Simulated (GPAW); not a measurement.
Computed results, one entry a study.

```xyz
3
Lattice="3.675 0.000 0.000 -1.838 3.183 0.000 0.000 0.000 17.934" Properties=species:S:1:pos:R:3 subject="Monolayer T-SnS2, strain +1 %: surface electronic structure" method="DFT, PBEsol, PAW datasets of GPAW, plane waves, scalar-relativistic" program="GPAW 26.7.0" settings_of_one_run="cutoff 420 eV, 12×12×1 k-mesh, Fermi-Dirac occupations, smearing width 0.02 eV, gpaw pw, DOS method Gaussian, spectral half width 0.05 eV, supercell matrix ([1, 0, 0], [0, 1, 0], [0, 0, 1]), primitive lattice ([3.67539, 0.0, 0.0], [-1.837695, 3.182981, 0.0], [0.0, 0.0, 17.934]) Å, weights of the smooth orbitals' Fourier coefficients, renormalised" cost="2 runs, 2.5 min in all on 2 MPI ranks of Intel Xeon at 2.80GHz (Skylake/Cascade Lake), shared host (the runs of this entry)" notes="Spin–orbit coupling is left out, which matters for the heavy atoms here. The affinity uses the Kohn–Sham gap, which is too small, so the true affinity is lower and the true ionisation potential usually higher." ionisation_potential="6.83 eV" electron_affinity_kohn_sham="5.26 eV"
S     0.000    2.122   10.429
Sn    0.000    0.000    8.967
S     1.838    1.061    7.505
```

[Logs are printed without paths, hosts, clocks, repeated set-up lines and the standing remarks that a program may print on its own settings, such as how far it seeks lower states.]

[Hosts, paths, dates, database ids (printed as entryN), source tags and the programs' standing remarks are cut or masked in the printed files.]

[Maps of the electrostatic potential energy from the unnamed code leave out the sawtooth potential of an applied field or a dipole correction, so their vacuum need not be flat; work functions include it.]
